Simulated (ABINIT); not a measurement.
**Quasiparticle gap of TlBr (Pm-3m) in ABINIT**

Aim: the G0W0 gap of TlBr (Pm-3m) on PBE, step by step.

Calculated with ABINIT 10.8.3; PBE and many-body steps on it, plane waves.

## Step 1: The starting structure

The structure is cubic, space group Pm-3m (No. 221). Conventional cell: a = 3.980 Å, b = 3.980 Å, c = 3.980 Å, α = 90.00°, β = 90.00°, γ = 90.00°. Tl has 8 Br at 3.45 Å nearest. Br has 8 Tl at 3.45 Å nearest. Farther neighbours and most contacts between anions are not listed.

As a file:

```cif
data_structure
_symmetry_space_group_name_H-M 'P 1'
_symmetry_Int_Tables_number 1
_cell_length_a 3.9800
_cell_length_b 3.9800
_cell_length_c 3.9800
_cell_angle_alpha 90.000
_cell_angle_beta 90.000
_cell_angle_gamma 90.000
_cell_volume 63.04
loop_
_atom_site_label
_atom_site_type_symbol
_atom_site_fract_x
_atom_site_fract_y
_atom_site_fract_z
_atom_site_occupancy
Tl1 Tl 0.00000 0.00000 0.00000 1
Br2 Br 0.50000 0.50000 0.50000 1
```

The cell and positions come from the Crystallography Open Database and are kept as given unless a step says otherwise. Spin-orbit coupling is left out unless a step names it.

## Step 2: Ground state

This step: ABINIT 10.8.3; DFT, PBE, plane waves, norm-conserving pseudopotentials.

The ground-state density comes first.

run.abi

```
acell 3*1.0 Angstrom
rprim 
  3.980000000000 0.000000000000 0.000000000000
  0.000000000000 3.980000000000 0.000000000000
  0.000000000000 0.000000000000 3.980000000000
ntypat 2
znucl 81 35
natom 2
typat 1 2
xred 
  0.000000000000 0.000000000000 0.000000000000
  0.500000000000 0.500000000000 0.500000000000
pp_dirpath "pseudos"
pseudos "Tl.upf, Br.upf"
ecut 34
ngkpt 6 6 6
nshiftk 1
shiftk 0 0 0
kptopt 1
chksymbreak 0
nband 24
occopt 1
tolvrs 1e-10
nstep 60
prtwf 0
optforces 0
optstress 0
indata_prefix "in"
outdata_prefix "out"
tmpdata_prefix "tmp"
```

Started as:

```bash
$ OMP_NUM_THREADS=1 mpirun -n 8 abinit run.abi > log
```

Numbers of over 12 decimals in the logs are rounded to 6 here.

Log:

```text
.Version 10.8.3 of ABINIT. v10.8.2 released Aug 2026.

 Symmetries : space group Pm -3 m (#221); Bravais cP (primitive cubic)
================================================================================
 Values of the parameters that define the memory need of the present run
     intxc =       0    ionmov =       0      iscf =       7    lmnmax =       7
     lnmax =       7     mgfft =      40  mpssoang =       4    mqgrid =    3001
     natom =       2  nloc_mem =       1    nspden =       1   nspinor =       1
    nsppol =       1      nsym =      48    n1xccc =    2501    ntypat =       2
    occopt =       1   xclevel =       2
-    mband =          24        mffmem =           1         mkmem =           3
       mpw =        4052          nfft =       64000          nkpt =          20
================================================================================
  Rough estimation (10% accuracy) of disk space for files :
================================================================================

--------------------------------------------------------------------------------
------------- Echo of variables that govern the present computation ------------
--------------------------------------------------------------------------------
 -outvars: echo values of preprocessed input variables --------
            acell      1.8897261259E+00  1.8897261259E+00  1.8897261259E+00 Bohr

      chksymbreak           0
             ecut      3.40000000E+01 Hartree
-          fftalg         312

              ixc     -101130
              kpt      0.00000000E+00  0.00000000E+00  0.00000000E+00
                       1.66666667E-01  0.00000000E+00  0.00000000E+00
                       3.33333333E-01  0.00000000E+00  0.00000000E+00
                       5.00000000E-01  0.00000000E+00  0.00000000E+00
                       1.66666667E-01  1.66666667E-01  0.00000000E+00
                       3.33333333E-01  1.66666667E-01  0.00000000E+00
                       5.00000000E-01  1.66666667E-01  0.00000000E+00
                       3.33333333E-01  3.33333333E-01  0.00000000E+00
                       5.00000000E-01  3.33333333E-01  0.00000000E+00
   [... 9 further rows ...]
                       5.00000000E-01  5.00000000E-01  3.33333333E-01
                       5.00000000E-01  5.00000000E-01  5.00000000E-01
         kptrlatt        6    0    0      0    6    0      0    0    6
          kptrlen      4.51266599E+01
P           mkmem           3
            natom           2
            nband          24
            ngfft          40      40      40
             nkpt          20
            nstep          60
             nsym          48
           ntypat           2
              occ      2.000000  2.000000  2.000000  2.000000  2.000000  2.000000
                       2.000000  2.000000  2.000000  2.000000  2.000000  2.000000
                       2.000000  2.000000  2.000000  2.000000  2.000000  2.000000
                       2.000000  0.000000  0.000000  0.000000  0.000000  0.000000
        optforces           0
        optstress           0
            prtwf           0
            rprim      3.9800000000E+00  0.0000000000E+00  0.0000000000E+00
[...]
spgroup         221

           tolvrs      1.00000000E-10

             xred      0.0000000000E+00  0.0000000000E+00  0.0000000000E+00
[...]
znucl       81.00000   35.00000

================================================================================

 chkinp: Checking input parameters for consistency.

================================================================================
== DATASET  1 ==================================================================
-   mpi_nproc: 8, omp_nthreads: 1 (-1 if OMP is not activated)

--- !DatasetInfo
iteration_state: {dtset: 1, }
dimensions: {natom: 2, nkpt: 20, mband: 24, nsppol: 1, nspinor: 1, nspden: 1, mpw: 4052, }
cutoff_energies: {ecut:  34.0, pawecutdg:  -1.0, }
electrons: {nelect:   3.80000000E+01, charge:   0.00000000E+00, occopt:   1.00000000E+00, tsmear:   1.00000000E-02, }

 Real(R)+Recip(G) space primitive vectors, cartesian coordinates (Bohr,Bohr^-1):
 R(1)=  7.5211100  0.0000000  0.0000000  G(1)=  0.1329591  0.0000000  0.0000000
 R(2)=  0.0000000  7.5211100  0.0000000  G(2)=  0.0000000  0.1329591  0.0000000
 R(3)=  0.0000000  0.0000000  7.5211100  G(3)=  0.0000000  0.0000000  0.1329591
 Unit cell volume ucvol=  4.2544735E+02 bohr^3
 Angles (23,13,12)=  9.00000000E+01  9.00000000E+01  9.00000000E+01 degrees

 getcut: wavevector=  0.0000  0.0000  0.0000  ngfft=  40  40  40
         ecut(hartree)=     34.000   => boxcut(ratio)=   2.02616

--- Pseudopotential description ------------------------------------------------
- Tl Generated using ONCVPSP code by D. R. Hamann
- 81.00000  21.00000  220201                  znucl, zion, pspdat
12 -101130 3 -1 2026                          pspcod,pspxc,lmax,lloc,mmax
     nproj     2     2     2     1
  pspatm : epsatm=   25.91746799
         --- l  ekb(1:nproj) -->
[...]
3    7.670230
 pspatm: atomic psp has been read  and splines computed

- Br Generated using ONCVPSP code by D. R. Hamann
- 35.00000  17.00000  171031                  znucl, zion, pspdat
12 -101130 2 -1 1098                          pspcod,pspxc,lmax,lloc,mmax
     nproj     2     2     2     0
  pspatm : epsatm=   32.00824270
         --- l  ekb(1:nproj) -->
[...]
2   -9.090900   -4.055053
 pspatm: atomic psp has been read  and splines computed

   2.20117701E+03                                ecore*ucvol(ha*bohr**3)
--------------------------------------------------------------------------------

_setup2: Arith. and geom. avg. npw (full set) are    4029.292    4029.272

================================================================================

--- !BeginCycle
iteration_state: {dtset: 1, }
solver: {iscf: 7, nstep: 60, nline: 4, wfoptalg: 0, }
tolerances: {tolvrs: 1.00E-10, }

     iter   Etot(hartree)      deltaE(h)  residm     vres2
 ETOT  1  -326.29565021150    -3.263E+02 2.630E-01 9.633E+01
 ETOT  2  -326.49110814108    -1.955E-01 1.140E-02 8.344E+00
 ETOT  3  -326.49341046282    -2.302E-03 1.004E-03 2.155E-01
 ETOT  4  -326.49345603919    -4.558E-05 1.602E-03 8.047E-02
 ETOT  5  -326.49346659537    -1.056E-05 3.218E-04 1.979E-03
 ETOT  6  -326.49346737207    -7.767E-07 5.520E-04 8.226E-05
 ETOT  7  -326.49346738454    -1.247E-08 1.319E-04 8.915E-07
 ETOT  8  -326.49346738471    -1.643E-10 4.111E-04 1.951E-08
 ETOT  9  -326.49346738471    -3.638E-12 1.088E-04 9.113E-10
 ETOT 10  -326.49346738471     2.444E-12 2.340E-04 1.681E-11

 At SCF step   10       vres2   =  1.68E-11 < tolvrs=  1.00E-10 =>converged.

--- !ResultsGS
iteration_state: {dtset: 1, }
comment   : Summary of ground state results
lattice_vectors:
- [  7.5211100,   0.0000000,   0.0000000, ]
- [  0.0000000,   7.5211100,   0.0000000, ]
- [  0.0000000,   0.0000000,   7.5211100, ]
lattice_lengths: [   7.52111,    7.52111,    7.52111, ]
lattice_angles: [ 90.000,  90.000,  90.000, ] # degrees, (23, 13, 12)
lattice_volume:   4.2544735E+02
convergence: {deltae:  2.444E-12, res2:  1.681E-11, residm:  2.340E-04, diffor:  0.000E+00, }
etotal    :  -3.26493467E+02
entropy   :   0.00000000E+00
fermie    :   1.40602578E-01
cartesian_stress_tensor: null
pressure_GPa: null
xred      :
- [  0.0000E+00,   0.0000E+00,   0.0000E+00, Tl]
- [  5.0000E-01,   5.0000E-01,   5.0000E-01, Br]
cartesian_forces: null
force_length_stats: {min: null, max: null, mean: null, }

 Integrated electronic density in atomic spheres:
 ------------------------------------------------
 Atom  Sphere_radius  Integrated_density
    1        2.00000         17.33463539
    2        2.00000         14.19170026
================================================================================

 ----iterations are completed or convergence reached----

 Mean square residual over all n,k,spin=   87.046E-08; max=  23.395E-05
 reduced coordinates (array xred) for    2 atoms
       0.000000000000      0.000000000000      0.000000000000
       0.500000000000      0.500000000000      0.500000000000
 rms dE/dt=  0.0000E+00; max dE/dt=  0.0000E+00; dE/dt below (all hartree)
    1       0.000000000000      0.000000000000      0.000000000000
    2       0.000000000000      0.000000000000      0.000000000000

 cartesian coordinates (angstrom) at end:
    1      0.000000     0.000000     0.000000
    2      1.990000     1.990000     1.990000
 length scales=  1.889726125908  1.889726125908  1.889726125908 bohr
              =  1.000000000000  1.000000000000  1.000000000000 angstroms
 prteigrs : about to open file out_EIG
 Fermi (or HOMO) energy (hartree) =   0.14060   Average Vxc (hartree)=  -0.34822
 Eigenvalues (hartree) for nkpt=  20  k points:
 kpt#   1, nband= 24, wtk=  0.00463, kpt=  0.0000  0.0000  0.0000 (reduced coord)
  -4.46988   -2.45276   -2.45276   -2.45276   -2.04517   -2.04517   -2.04517   -2.04516
  -2.04516   -0.36422   -0.23094   -0.23094   -0.22448   -0.22448   -0.22448   -0.03016
   0.09279    0.09279    0.09279    0.39857    0.39857    0.40627    0.40627    0.40627
 prteigrs : prtvol=0 or 1, do not print more k-points.

--- !EnergyTerms
iteration_state     : {dtset: 1, }
comment             : Components of total free energy in Hartree
kinetic             :  1.32442376936394E+02
hartree             :  9.21343225457668E+01
xc                  : -5.66693693132428E+01
Ewald energy        : -1.75759259554774E+02
psp_core            :  5.17379419602164E+00
local_psp           : -2.81665086809098E+02
non_local_psp       : -4.21502453857751E+01
total_energy        : -3.26493467384707E+02
total_energy_eV     : -8.88433984779487E+03
band_energy         : -4.66096688406452E+01

== END DATASET(S) ==============================================================
================================================================================

 -outvars: echo values of variables after computation  --------
           etotal     -3.2649346738E+02
            nband          24
             nkpt          20
          spgroup         221
 [... the other variables as echoed above ...]

 Calculation completed.
```

It took 8.2 s on 8 MPI ranks of Intel Xeon 6975P-C (Granite Rapids), shared host; peak memory 0.68 GiB; 64 s of CPU time.

Numbers from this step:

```
total energy               : -8884.3398 eV
gap                        : 1.863 eV
k of the valence top       : 0.5, 0, 0
k of the conduction bottom : 0.5, 0, 0
least direct gap           : 1.863 eV
```

The gap is direct, at (0.500, 0.000, 0.000).

[end of part 1 of 3]

[Paths, hosts, dates, memory and timing lines, banners, echoed tables and standing remarks are left out of the program output.]

[Logs are printed without paths, hosts, clocks, repeated set-up lines and the standing remarks that a program may print on its own settings, such as how far it seeks lower states.]

[Runs of the session that timed out or met a known fault of the program may be left out.]

[Hosts, paths, dates, database ids (printed as entryN), source tags and the programs' standing remarks are cut or masked in the printed files.]

[G0W0 gaps are taken among the corrected bands and points alone; a level outside them can change the order at an edge.]

[Where the unnamed code stands beside ABINIT at settings called matched, ABINIT's density can come from a denser mesh and the files from another edition; pairs whose starting gaps differed by over 0.03 eV were left out, so agreement reads better than it is.]
